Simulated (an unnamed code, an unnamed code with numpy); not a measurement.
# Band extrema and thermoelectric coefficients of SiO2, part 3 of 3

Wanted: the gap, valleys, effective masses and constant-relaxation-time transport of SiO2.

unnamed code; DFT PBEsol, scalar-relativistic, plane waves, PAW; PAW set soft_1.

So far, gap on the ground-state mesh (eV): step 2 (a first look on a coarse mesh) 4.82; step 3 (relaxation) 4.89; step 4 (tighter thresholds) 4.89; step 6 (effective masses) 4.89.

## Step 7: Transport from the interpolated bands

The bands are interpolated by star functions and summed on a fine mesh. With rigid bands and one relaxation time τ, the Seebeck coefficient is free of τ and the conductivities scale with it.

This step: DFT PBEsol, scalar-relativistic, plane waves, PAW; PAW set soft_1 (unnamed code with numpy post-processing).

This step gave:

* hole density-of-states mass at 300 K: 2.67 m_e, all valleys
* electron density-of-states mass at 300 K: 0.546 m_e, all valleys; rough where light
* gap used: 4.893 eV

Rigid bands, constant relaxation time; rows that the mesh does not resolve are left out; y agrees with x. Transport, by row, the first 40 of 48 rows:

```
T (K)  doping (cm^-3, + holes)  mu - E_VBM (eV)  S x (uV/K)  S z (uV/K)  sigma/tau x (1/(Ω m s))  sigma/tau z (1/(Ω m s))  kappa_e/tau x (W/(m K s))  kappa_e/tau z (W/(m K s))  S² sigma/tau x (W/(m K² s))  S² sigma/tau z (W/(m K² s))  R_H, B along z (cm³/C)  Lorenz number (1e-8 V²/K²)  conductivity mass (m_e)  minority/majority carriers  mean S with tau ~ 1/DOS (uV/K)
  300                 -1.00e21            5.497       -17.5       -17.3                  4.07e19                  4.59e19                    2.96e14                    3.34e14                      1.25e10                      1.38e10                -0.00625                        2.43                    0.664                    5.00e-94                            -8.4
  300                 -3.00e20            5.177       -37.4       -37.4                  1.35e19                  1.53e19                    9.62e13                    1.09e14                      1.88e10                      2.15e10                 -0.0208                        2.38                      0.6                    3.90e-88                           -21.7
  300                 -1.00e20            5.029         -75       -73.8                  4.70e18                  5.43e18                    3.15e13                    3.60e13                      2.65e10                      2.96e10                 -0.0624                        2.23                     0.57                    3.50e-85                           -50.2
  300                 -3.00e19            4.946      -143.1      -145.4                  1.44e18                  1.64e18                    8.83e12                    9.91e12                      2.94e10                      3.47e10                  -0.208                        2.04                    0.562                    2.90e-83                          -108.4
  300                 -1.00e19            4.901      -223.2      -228.2                  4.85e17                  5.44e17                    2.83e12                    3.13e12                      2.42e10                      2.83e10                  -0.625                        1.93                    0.558                    5.00e-82                          -182.3
  300                 -3.00e18            4.864      -321.1      -327.4                  1.47e17                  1.62e17                    8.32e11                    9.14e11                      1.51e10                      1.74e10                   -2.08                        1.89                    0.557                    7.00e-81                          -277.2
  300                 -1.00e18            4.834        -414      -420.8                  4.90e16                  5.40e16                    2.76e11                    3.02e11                       8.40e9                       9.56e9                   -6.25                        1.87                    0.556                    6.80e-80                          -369.1
  300                 -1.00e17            4.774      -611.6      -618.6                  4.91e15                  5.39e15                    2.75e10                    3.01e10                       1.84e9                       2.06e9                   -62.5                        1.86                    0.556                    7.00e-78                          -566.3
  300                  1.00e17           0.1809       830.1       856.8                  7.89e14                  1.66e15                     5.07e9                    1.23e10                       5.43e8                       1.22e9                    51.8                        2.31                     2.61                    7.00e-78                           745.2
  300                  1.00e18           0.1213       631.8       658.6                  7.88e15                  1.66e16                    5.07e10                    1.23e11                       3.15e9                       7.19e9                    5.17                        2.31                     2.61                    7.00e-80                           546.9
  300                  3.00e18           0.0928       537.4       564.2                  2.36e16                  4.97e16                    1.52e11                    3.68e11                       6.82e9                      1.58e10                    1.72                        2.31                     2.62                    7.70e-81                           452.4
  300                  1.00e19           0.0612       434.8       461.7                  7.84e16                  1.66e17                    5.06e11                    1.22e12                      1.48e10                      3.53e10                   0.513                        2.31                     2.62                    6.80e-82                           349.5
  300                  3.00e19           0.0316       343.2       370.3                  2.32e17                  4.95e17                    1.51e12                    3.64e12                      2.74e10                      6.78e10                   0.168                        2.31                     2.64                    7.20e-83                           257.1
  300                  1.00e20          -0.0036       249.7       277.1                  7.45e17                  1.63e18                    4.90e12                    1.18e13                      4.64e10                      1.25e11                   0.047                        2.31                     2.71                    5.60e-84                           160.7
  300                  3.00e20           -0.041       179.3       205.3                  2.03e18                  4.75e18                    1.34e13                    3.20e13                      6.52e10                      2.00e11                  0.0122                        2.22                     2.88                    4.40e-85                            84.9
  300                  1.00e21          -0.0913       120.3         136                  5.57e18                  1.49e19                    3.33e13                    8.09e13                      8.07e10                      2.76e11                 4.34e-4                        1.89                     3.24                    1.90e-86                            43.3
  600                 -1.00e21            5.492       -35.1       -34.8                  4.05e19                  4.57e19                    5.77e14                    6.52e14                      4.99e10                      5.55e10                -0.00625                        2.38                    0.667                    3.80e-47                           -17.3
  600                 -3.00e20             5.17       -73.2       -72.9                  1.34e19                  1.52e19                    1.80e14                    2.05e14                      7.16e10                      8.08e10                 -0.0208                        2.24                    0.605                    6.50e-44                           -45.5
  600                 -1.00e20            5.014      -133.4      -132.4                  4.64e18                  5.31e18                    5.69e13                    6.49e13                      8.25e10                      9.32e10                 -0.0625                        2.04                    0.579                    3.90e-42                           -96.7
  600                 -3.00e19            4.912        -221      -221.3                  1.41e18                  1.62e18                    1.63e13                    1.83e13                      6.90e10                      7.92e10                  -0.208                        1.91                    0.571                    9.40e-41                          -178.4
  600                 -1.00e19            4.843      -310.2      -311.4                  4.74e17                  5.40e17                    5.33e12                    5.96e12                      4.56e10                      5.24e10                  -0.625                        1.86                    0.568                    1.10e-39                          -265.1
  600                 -3.00e18            4.777        -412      -413.6                  1.42e17                  1.62e17                    1.59e12                    1.77e12                      2.42e10                      2.77e10                   -2.08                        1.84                    0.567                    1.30e-38                          -365.8
  600                 -1.00e18            4.719        -506      -507.8                  4.75e16                  5.40e16                    5.28e11                    5.89e11                      1.22e10                      1.39e10                   -6.25                        1.84                    0.567                    1.20e-37                          -459.5
  600                 -1.00e17            4.599      -704.2        -706                  4.75e15                  5.40e15                    5.27e10                    5.88e10                       2.36e9                       2.69e9                   -62.5                        1.84                    0.567                    1.20e-35                          -657.5
  600                  1.00e17           0.4416       955.4       967.5                  5.26e14                  1.32e15                     4.77e9                    1.04e10                       4.80e8                       1.24e9                      19                         1.4                     3.57                    1.20e-35                           866.5
  600                  1.00e18           0.3225         757       769.1                  5.25e15                  1.32e16                    4.76e10                    1.04e11                       3.01e9                       7.81e9                    1.89                         1.4                     3.57                    1.20e-37                           668.1
  600                  3.00e18           0.2656       662.4       674.5                  1.58e16                  3.96e16                    1.43e11                    3.12e11                       6.91e9                      1.80e10                   0.629                         1.4                     3.57                    1.30e-38                           573.5
  600                  1.00e19           0.2032       558.9       570.9                  5.24e16                  1.32e17                    4.75e11                    1.04e12                      1.64e10                      4.30e10                   0.186                         1.4                     3.57                    1.20e-39                           470.1
  600                  3.00e19            0.146       464.8       476.6                  1.57e17                  3.95e17                    1.42e12                    3.10e12                      3.39e10                      8.96e10                    0.06                         1.4                     3.58                    1.30e-40                           376.3
  600                  1.00e20           0.0823         363         374                  5.15e17                  1.31e18                    4.64e12                    1.02e13                      6.79e10                      1.83e11                  0.0158                        1.39                     3.62                    1.10e-41                           275.4
  600                  3.00e20           0.0215       273.3       282.2                  1.49e18                  3.84e18                    1.33e13                    2.91e13                      1.11e11                      3.06e11                 0.00327                        1.36                     3.72                    1.20e-42                           188.6
  600                  1.00e21           -0.053       181.3       184.1                  4.50e18                  1.20e19                    3.93e13                    8.74e13                      1.48e11                      4.07e11                -6.86e-4                        1.32                     4.02                    8.40e-44                           108.7
  900                 -1.00e21            5.485       -52.3         -52                  4.02e19                  4.54e19                    8.34e14                    9.42e14                      1.10e11                      1.23e11                -0.00626                        2.31                    0.672                    2.30e-31                           -26.7
  900                 -3.00e20            5.156      -104.9      -104.4                  1.32e19                  1.50e19                    2.52e14                    2.87e14                      1.45e11                      1.64e11                 -0.0208                        2.12                    0.613                    5.40e-29                           -69.2
  900                 -1.00e20            4.986      -176.7      -175.9                  4.56e18                  5.20e18                    8.05e13                    9.16e13                      1.42e11                      1.61e11                 -0.0625                        1.96                    0.591                    1.40e-27                          -134.1
  900                 -3.00e19            4.861      -270.9      -270.5                  1.38e18                  1.58e18                    2.34e13                    2.65e13                      1.02e11                      1.16e11                  -0.208                        1.87                    0.583                    2.40e-26                          -224.5
  900                 -1.00e19            4.766      -362.6      -362.5                  4.64e17                  5.29e17                    7.73e12                    8.73e12                      6.10e10                      6.96e10                  -0.625                        1.84                     0.58                    2.50e-25                          -314.9
  900                 -3.00e18            4.669      -465.2      -465.3                  1.39e17                  1.59e17                    2.31e12                    2.61e12                      3.02e10                      3.44e10                   -2.08                        1.83                    0.579                    2.90e-24                            -417
  900                 -1.00e18            4.583      -559.6      -559.7                  4.65e16                  5.30e16                    7.69e11                    8.67e11                      1.46e10                      1.66e10                   -6.25                        1.83                    0.579                    2.60e-23                          -511.2
  900                 -1.00e17            4.404      -757.9        -758                  4.65e15                  5.30e15                    7.69e10                    8.67e10                       2.67e9                       3.05e9                   -62.5                        1.83                    0.579                    2.60e-21                          -709.5
```

Mean of the diagonal. The Seebeck coefficient by p-type doping:

```
p-type doping (cm^-3)  300 K (μV/K)  600 K (μV/K)  900 K (μV/K)
               1.0e17           839           960          1008
               1.0e18           641           761           809
               3.0e18           546           666           714
               1.0e19           444           563           611
               3.0e19           352           469           516
               1.0e20           259           367           413
               3.0e20           188           276           319
               1.0e21           126           182           219
```

The density of states has structure finer than the step of the table below, so its rows give means over 0.25 eV, whole bins alone (the curve runs from -1.5 to 6.38 eV). Peaks (eV: height): -1.300: 12.9, -0.940: 9.12, -0.500: 10.9, -0.300: 11.1.

Density of states against energy, zero at the valence-band maximum; means over each step:

```
energy (eV)  density of states (states/eV/cell)
      -1.25                                10.9
      -1.00                                6.94
      -0.75                                6.44
      -0.50                                9.54
      -0.25                                8.57
       0.00                                1.24
       0.25                                   0
       0.50                                   0
       0.75                                   0
       1.00                                   0
       1.25                                   0
       1.50                                   0
       1.75                                   0
       2.00                                   0
       2.25                                   0
       2.50                                   0
       2.75                                   0
       3.00                                   0
       3.25                                   0
       3.50                                   0
       3.75                                   0
       4.00                                   0
       4.25                                   0
       4.50                                   0
       4.75                             0.00108
       5.00                               0.154
       5.25                               0.340
       5.50                               0.492
       5.75                               0.652
       6.00                               0.834
       6.25                                1.05
```

Settings: bands on 12×12×12 points, 1021 star functions (5 a point), sums on 72×72×96; no shift of the gap.

The thermal density-of-states mass of electrons, 0.55 mₑ, agrees with 0.54 mₑ from the curvature and the valley count.

## Step 8: Summary of results

```json
{"gap": "4.893 eV, direct", "valence-band maximum": "Γ", "conduction-band minimum": "Γ", "electron masses (mₑ)": "0.495, 0.571, 0.571", "hole masses (mₑ)": "1.5, 2.61, 2.61", "Seebeck coefficient at 300 K, n-type 1e19 cm⁻³ (x, y, z)": "-223, -223, -228 µV/K", "Seebeck coefficient at 300 K, p-type 1e19 cm⁻³ (x, y, z)": "435, 435, 462 µV/K"}
```

**Reading.** SiO2 has a direct gap of 4.89 eV at this level, from Γ to Γ, with conductivity masses of 0.54 mₑ (from the curvature) for electrons and 2.1 mₑ for holes. At 1e20 cm⁻³ and 300 K the power factor over τ is larger for holes, by a factor of 2.6; equal relaxation times are assumed, which favours heavy bands. Between 1e17 and 1e18 cm⁻³ the Seebeck coefficient of holes falls by 198 µV/K, the (k/e) ln 10 = 198 µV/K a decade of a non-degenerate gas. At 300 K and 1e18 cm⁻³ the holes give a Lorenz number of 2.31e-8 V²/K², against 1.86e-8 for one parabolic band: non-parabolic or further bands raise it, and so does an edge that the interpolation resolves poorly, so the value is rough. Semilocal functionals usually give gaps that are too small, and light masses that are too light along with them. A zone-centre mode is imaginary: this structure is unstable and would distort. The PAW files were made for PBE, whichever functional acts on the valence electrons.

Measured cost of this study's runs, whether or not they are used above (unnamed code, PBEsol, SiO2, 12 atoms, cutoff 600 eV), all on 4 threads of Arm Neoverse V2, shared host:

| run | k-mesh | dense mesh | runs | wall time |
| --- | --- | --- | --- | --- |
| SCF | 4×4×4 | – | 1 | 4.6 s |
| cell relaxation | 6×6×6 | – | 2 | 41 to 55 s each |
| SCF, dense-mesh levels and bands, from a saved state | 6×6×6 | 12×12×12 | 1 | 88 s |
| SCF and states at listed k-points, from a saved state | 6×6×6 | – | 1 | 79 s |

Each time is that of one step. Some steps read the files of earlier runs, which need not all be listed here.

[Launcher and loader lines and one remark on files are left out of these logs.]

[Logs are printed without paths, hosts, clocks, repeated set-up lines and the standing remarks that a program may print on its own settings, such as how far it seeks lower states.]

[Hosts, paths, dates, database ids (printed as entryN), source tags and the programs' standing remarks are cut or masked in the printed files.]
